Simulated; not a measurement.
# PbS (Galena): lattice thermal conductivity, full xx against temperature, fitted and tested on a withheld row

The database entry behind the starting cell differs from later determinations by our own check (about 0.1 % short), so it need not match the best structure at ambient conditions.

System: PbS (Galena), 1 Pb and 1 S in the cell, space group Fm-3m. Cell as run: a = 4.225, b = 4.225, c = 4.225 Å, angles 60.0, 60.0, 60.0°, 2 atoms. From the study “Heat carried by phonons in PbS (Galena, Fm-3m)”.

Method: DFT r2SCAN, scalar-relativistic, plane waves, PAW; PAW set soft_1. Settings shared by all rows: cutoff 500 eV, 6×6×6 k-mesh, fixed occupations, search for lower states off, third order supercell 3×3×3, pair cutoff 4.375 Å, distances inside cutoff 2, atoms in the supercell 54, q-mesh of the transport sums 17×17×17, isotopes natural, dipole term asked on, 6×6×6 q-mesh, PAW set soft 1. The program's warnings: rigid motions undeclared. A measured thermal conductivity near room temperature is 2.9 W/m/K (arXiv:1611.05714); the calculated 2.10 W/m/K differs by -28 %. Missing scattering can't explain a value that is too low; the supercell, the cutoff, the meshes, the functional and the use of 0 K frequencies can. The conductivities include the coherence part between close branches; the shares for grains, isotopes, branches and paths are of the relaxation-time populations alone. Cubic couplings among atoms farther apart than the pair cutoff are dropped, and neither the cutoff nor the q-mesh was shown to be converged here.

Results; the value marked ? is withheld:

| temperature (K) | lattice thermal conductivity, full xx (W/m/K) |
| --- | --- |
| 100 | 5.400 |
| 150 | 3.837 |
| 200 | 2.990 |
| 300 | 2.102 |
| 400 | 1.646 |
| 500 | ? |
| 600 | 1.184 |
| 800 | 0.953 |

**Question.** Fit the rows given and predict the lattice thermal conductivity, full xx at temperature = 500 K.

**Law.** When phonons scatter mainly on other phonons, their number grows with T and κ falls roughly as 1/T at high temperature, a straight line of ln κ against ln T. Only rows from 300 K up are used. In symbols, ln κ = c0 + c1 ln T, with lattice thermal conductivity, full xx in W/m/K.

**Fit.** Least squares on 4 rows: the means are 6.1942 for ln T and 0.3405 for ln κ; the sums about the means are Sxx = 0.563159 and Sxy = -0.454676. So c1 = Sxy/Sxx = -0.80737 and c0 = 0.3405 − c1 × 6.1942 = 5.34149.

| temperature (K) | ln T | ln κ | computed | fit | computed − fit |
| --- | --- | --- | --- | --- | --- |
| 300 | 5.7038 | 0.7429 | 2.102 | 2.0884 | 0.0136 |
| 400 | 5.9915 | 0.4983 | 1.646 | 1.6555 | -0.0095 |
| 600 | 6.3969 | 0.1689 | 1.184 | 1.1934 | -0.0094 |
| 800 | 6.6846 | -0.0481 | 0.953 | 0.9461 | 0.0069 |

The exponent is c1 = -0.807, against −1 for the simple law.

**Prediction.** At temperature = 500 K, ln T = 6.2146, the fit gives ln κ = 0.3240, so the law predicts 1.3827 W/m/K. The computed value is 1.369 W/m/K, 0.0137 below the prediction (1.0 % of it). The row lies between fitted rows, so this is an interpolation.

Measured cost: 2.6 min on 1 × NVIDIA GB200 (shared by up to 2 runs) with 18 threads of Arm Neoverse V2, shared host (finite-displacement phonons and thermal conductivity, r2SCAN, PbS, 2 atoms in the unit cell, k-mesh 6×6×6, cutoff 500 eV, q-mesh 6×6×6, third-order supercell 3×3×3, dense mesh 17×17×17).

[Hosts, paths, dates, database ids (printed as entryN), source tags and the programs' standing remarks are cut or masked in the printed files.]

[A step with changed settings may run another functional than the one named; its input shows which.]
